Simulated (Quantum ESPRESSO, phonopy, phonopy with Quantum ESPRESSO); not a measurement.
# Grüneisen parameters and expansion of BeSe (F-43m), part 8 of 8

Which modes of BeSe drive its thermal expansion?

Measurements to reproduce:
- bulk modulus 92 GPa near room temperature (given in “High-Throughput Prediction of Finite-Temperature Properties using the Quasi-Harmonic Approximation”, 2016, arXiv:1603.06924)

Quantum ESPRESSO 7.5; DFT LDA, scalar-relativistic, plane waves, GBRV ultrasoft pseudopotentials.

So far. Step 25 (Self-consistent run, V/V0 1.05): The run ends at a pressure of -3.73 GPa. Step 26 (Zone-centre response): The Born charges sum to zero within 0.012 e; the rest is removed before use. Acoustic frequencies in this log differ from zero by the error of the sum rule, which ph.x does not impose.

The database entry behind the starting cell differs from later determinations by our own check (about 1.3 % short), so it need not match the best structure at ambient conditions.

## Step 27: A displaced supercell

One atom (for the harmonic constants) or a pair of atoms (for the cubic ones) is moved by a few hundredths of an ångström; the forces on all atoms give a column of force constants. The threshold is tight because the forces are small.

System of this step: BeSe. It takes space group Cm (No. 8, monoclinic). Conventional cell: a = 12.659 Å, b = 7.308 Å, c = 7.308 Å, α = 90.00°, β = 125.26°, γ = 90.00°. Nearest to Be lie 4 Se at 2.22 to 2.25 Å. Be has 4 Se at 2.24 Å nearest. Nearest to Be lie 4 Se at 2.24 Å. Nearest to Be lie 4 Se at 2.24 Å. Farther neighbours and most contacts between anions are not listed.

File disp-00001.in:

```
&CONTROL
  calculation = 'scf'
  prefix      = 'x'
  outdir      = './tmp'
  pseudo_dir  = './pseudo'
  tprnfor     = .true.
  disk_io     = 'none'
/
&SYSTEM
  ibrav       = 0
  nat         = 16
  ntyp        = 2
  ecutwfc     = 45.0
  ecutrho     = 270.0
  occupations = 'fixed'
  nbnd        = 42
/
&ELECTRONS
  conv_thr         = 1.0d-11
  mixing_beta      = 0.7
  electron_maxstep = 100
/
ATOMIC_SPECIES
 Be      9.0122  Be.upf
 Se     78.9710  Se.upf
CELL_PARAMETERS angstrom
     0.000000000    5.167860151    5.167860151
     5.167860151    0.000000000    5.167860151
     5.167860151    5.167860151    0.000000000
ATOMIC_POSITIONS crystal
 Be     0.002736555   0.000000000   0.000000000
 Be     0.500000000   0.000000000   0.000000000
 Be     0.000000000   0.500000000   0.000000000
 Be     0.500000000   0.500000000   0.000000000
 Be     0.000000000   0.000000000   0.500000000
 Be     0.500000000   0.000000000   0.500000000
 Be     0.000000000   0.500000000   0.500000000
 Be     0.500000000   0.500000000   0.500000000
 Se     0.125000000   0.125000000   0.125000000
 Se     0.625000000   0.125000000   0.125000000
 Se     0.125000000   0.625000000   0.125000000
 Se     0.625000000   0.625000000   0.125000000
 Se     0.125000000   0.125000000   0.625000000
 Se     0.625000000   0.125000000   0.625000000
 Se     0.125000000   0.625000000   0.625000000
 Se     0.625000000   0.625000000   0.625000000
K_POINTS automatic
 4 4 4 0 0 0
```

Command:

```bash
$ OMP_NUM_THREADS=1 mpirun -n 4 pw.x -nk 4 -in disp-00001.in > disp-00001.out
```

What it wrote:

```text
[banner, memory and clock lines left out]
Program PWSCF v.7.5

     Message from routine setup:
     using ibrav=0 with symmetry is DISCOURAGED, use correct ibrav instead

     G-vector sticks info

     bravais-lattice index     =            0
     lattice parameter (alat)  =      13.8110  a.u.
     unit-cell volume          =    1862.7684 (a.u.)^3
     number of atoms/cell      =           16
     number of atomic types    =            2
     number of electrons       =        80.00
[...]
atom    1 type  1   force =    -0.00017283   -0.00428748   -0.00428748
     atom    2 type  1   force =     0.00000161    0.00060087    0.00060087
     atom    3 type  1   force =     0.00028649   -0.00046664    0.00031586
[...]
atom   15 type  2   force =    -0.00002017   -0.00000503   -0.00000503
     atom   16 type  2   force =     0.00001897   -0.00000542   -0.00000542

     Total force =     0.007246     Total SCF correction =     0.000007
     Message from routine punch:
     Nothing written, as per user request (disk_io='none')
[key lines of the parts left out:]
!    total energy              =    -570.41082767 Ry
convergence has been achieved in  12 iterations
```

Wall time 2.6 min (4 MPI ranks of Intel Xeon at 2.70GHz, shared host).

## Step 28: Lattice dynamics at this volume, V/V0 1.05

This step: DFT LDA, scalar-relativistic, plane waves, GBRV ultrasoft pseudopotentials (phonopy with Quantum ESPRESSO 4.10.0 / 7.5).

Elapsed: 2.6 min, on 8 threads; 20 min of CPU time.

No mode is imaginary beyond numerical noise along the path. The highest zone-centre mode (no LO–TO term) moved by -6.6 % for a volume change of +5.0 %.

The time given is that of the 2 pw.x runs on displaced cells behind this step.

## Step 29: How the modes move with volume

This step: DFT LDA, scalar-relativistic, plane waves, GBRV ultrasoft pseudopotentials (phonopy 4.10.0).

This step gave:

```
share of modes with a negative Grüneisen parameter : 0.195
```

Mean Grüneisen, by row:

```csv
T (K),heat-capacity-weighted mean,root mean square
50,0.078,0.44
100,0.289,0.63
200,0.609,0.917
300,0.742,1.016
500,0.821,1.07
800,0.85,1.089
```

The mean mode Grueneisen parameter by wavenumber:

| wavenumber (cm⁻¹) | mean mode Grueneisen parameter |
| --- | --- |
| 10 | -0.254 |
| 31 | -0.141 |
| 73 | -0.0678 |
| 93 | -0.173 |
| 135 | 0.0635 |
| 156 | 0.323 |
| 176 | 0.632 |
| 218 | 1.06 |
| 239 | - |
| 259 | - |
| 301 | - |
| 322 | - |
| 363 | - |
| 384 | - |
| 405 | - |
| 446 | - |
| 467 | - |
| 488 | 1.69 |
| 529 | 1.42 |
| 550 | 1.3 |
| 591 | 1.07 |
| 612 | 1.03 |

Volume series, by row:

| V/V0 | V (Å³/atom) | pressure (GPa) | E - E0 (meV/atom) | gap (eV) | zero-point energy (meV/atom) | lowest on the path (cm⁻¹) | highest at Gamma without the LO-TO term (cm⁻¹) |
| --- | --- | --- | --- | --- | --- | --- | --- |
| 0.97 | 15.94 | 2.721 | 4.219 | 2.322 | 65.33 | 0 | 545.3 |
| 0.985 | 16.18 | 1.312 | 1.06 | 2.358 | 64.16 | 0 | 534 |
| 1 | 16.43 | 0.004 | 0 | 2.392 | 63.02 | 0 | 523 |
| 1.015 | 16.68 | -1.212 | 0.88 | 2.424 | 61.9 | 0 | 512.4 |
| 1.03 | 16.92 | -2.343 | 3.568 | 2.455 | 60.8 | 0 | 501.9 |
| 1.05 | 17.25 | -3.727 | 9.73 | 2.495 | 59.42 | 0 | 488.5 |

Optical frequency at Gamma without the LO-TO term, mode 4 against V/V0:

| V/V0 | optical frequency at Gamma without the LO-TO term, mode 4 (cm⁻¹) |
| --- | --- |
| 0.9700 | 545 |
| 0.9850 | 534 |
| 1.0000 | 523 |
| 1.0150 | 512 |
| 1.0300 | 502 |
| 1.0500 | 489 |

Grüneisen at points, by row:

```
point  branch  frequency (cm⁻¹)  mode Grüneisen parameter
    Γ       4               523                      1.38
    Γ       6             583.2                      0.99
    X       1             138.4                     -0.24
    X       3             223.4                      1.12
    X       4             480.2                      1.78
    X       6             622.3                         1
    U       1             128.4                     -0.26
    U       2             172.6                      0.22
    U       3             209.9                      1.14
    U       4             491.2                      1.69
    U       5             511.6                      1.53
    U       6               586                      1.14
    K       1             128.4                     -0.26
    K       2             172.6                      0.22
    K       3             209.9                      1.14
    K       4             491.2                      1.69
    K       5             511.6                      1.53
    K       6               586                      1.14
    L       1              98.6                     -0.33
    L       3             221.9                      1.01
    L       4             511.1                      1.54
    L       6               580                      1.13
    W       1             156.5                      0.15
    W       2             161.8                      0.06
    W       3               206                      1.17
    W       4             483.5                      1.76
    W       5             547.5                      1.26
    W       6             557.8                      1.34
```

## Step 30: Free-energy fit

This step gave:

* volume expansion coefficient at 300 K: 18.26 1e-6/K
* isothermal bulk modulus at 300 K: 81.18 GPa
* C_P at 300 K: 19.58 J/mol-atom/K
* Grüneisen parameter at 300 K: 0.761

Table of energy (each curve on its own zero) by volume; values in meV/atom:

```csv
volume (Å³/atom),static,F at 0 K,F at 300 K,F at 900 K
15.938,4.22,7.11,7.85,12.3
16.184,1.06,2.78,3.25,6
16.431,0,0.58,0.76,1.77
16.677,0.88,0.34,0.23,-0.53
16.924,3.57,1.94,1.51,-1.04
17.252,9.73,6.71,5.86,0.94
```

Phonopy-qha, vinet fit of F(V) at each temperature; no electronic free energy. Qha vinet, by row:

```csv
T (K),fitted volume (Å³/atom),alpha_V (1e-6/K),B_T (GPa),C_P (J/mol-atom/K),Grueneisen
100,16.59,3.53,82.37,9.152,0.3169
150,16.59,7.68,82.17,12.69,0.4976
200,16.6,12.01,81.89,15.64,0.6292
250,16.61,15.57,81.55,17.92,0.7107
300,16.62,18.26,81.18,19.58,0.761
350,16.64,20.26,80.8,20.8,0.7934
400,16.66,21.76,80.42,21.69,0.8154
450,16.68,22.91,80.04,22.36,0.8309
500,16.7,23.82,79.66,22.88,0.8424
550,16.72,24.55,79.29,23.29,0.8512
600,16.74,25.14,78.92,23.61,0.8581
650,16.76,25.64,78.56,23.88,0.8636
700,16.78,26.06,78.21,24.11,0.8681
750,16.8,26.43,77.86,24.3,0.8719
800,16.82,26.75,77.53,24.46,0.8751
850,16.85,27.03,77.2,24.6,0.8779
```

The volume expansion coefficient, phonopy-qha, Vinet by temperature:

| temperature (K) | volume expansion coefficient, phonopy-qha, Vinet (1e-6/K) |
| --- | --- |
| 75 | 1.89 |
| 100 | 3.53 |
| 125 | 5.49 |
| 150 | 7.68 |
| 175 | 9.91 |
| 200 | 12.0 |
| 225 | 13.9 |
| 250 | 15.6 |
| 275 | 17.0 |
| 300 | 18.3 |
| 325 | 19.3 |
| 350 | 20.3 |
| 375 | 21.1 |
| 400 | 21.8 |
| 425 | 22.4 |
| 450 | 22.9 |
| 475 | 23.4 |
| 500 | 23.8 |
| 525 | 24.2 |
| 550 | 24.6 |
| 575 | 24.9 |
| 600 | 25.1 |
| 625 | 25.4 |
| 650 | 25.6 |
| 675 | 25.9 |
| 700 | 26.1 |
| 725 | 26.2 |
| 750 | 26.4 |
| 775 | 26.6 |
| 800 | 26.8 |
| 825 | 26.9 |
| 850 | 27.0 |
| 875 | 27.2 |

The fit gives a volume expansion of 18.3 × 10⁻⁶/K at 300 K.

## Step 31: Outcome

```yaml
volume_expansion_coefficient_at_300_k: 18.26 1e-6/K
isothermal_bulk_modulus_at_300_k: 81.18 GPa
c_p_at_300_k: 19.58 J/mol-atom/K
grueneisen_parameter_at_300_k: 0.761
mean_mode_grueneisen_parameter_at_300_k: 0.742
```

**Reading.** Near room temperature BeSe expands by 18.3 × 10⁻⁶/K in volume by LDA, with C_P = 19.6 J/(mol K) per mole of atoms and B_T = 81.2 GPa. The q-mesh is coarse, and the expansion can converge slowly with it. C_P at room temperature is 79 % of the classical 3R an atom, so the stiffest modes are still partly frozen out. A measured bulk modulus near room temperature is 92 GPa (arXiv:1603.06924); the calculated 81.2 GPa differs by -12 %. The table does not say whether its value is isothermal or adiabatic. The heat-capacity-weighted Grüneisen parameter goes from 0.078 at 50 K to 0.85 at 800 K; 20 % of the modes stiffen on expansion. Weighting γ by the density of states and each mode's heat capacity at 300 K, modes below 210 cm⁻¹ give about 17 % of the sum of γC that drives the expansion, those up to 420 cm⁻¹ 10 % and the rest 73 %. Among the labelled points γ is largest for branch 4 at X (480 cm⁻¹, 1.8) and most negative for branch 1 at L (98.6 cm⁻¹, -0.33). The supercell is small: only its own wavevectors are exact, and branches between them are interpolated and can be misplaced.

[Logs are printed without paths, hosts, clocks, repeated set-up lines and the standing remarks that a program may print on its own settings, such as how far it seeks lower states.]

[Hosts, paths, dates, database ids (printed as entryN), source tags and the programs' standing remarks are cut or masked in the printed files.]

[A step with changed settings may run another functional than the one named; its input shows which.]

[Of the runs on displaced cells, only some may be shown.]
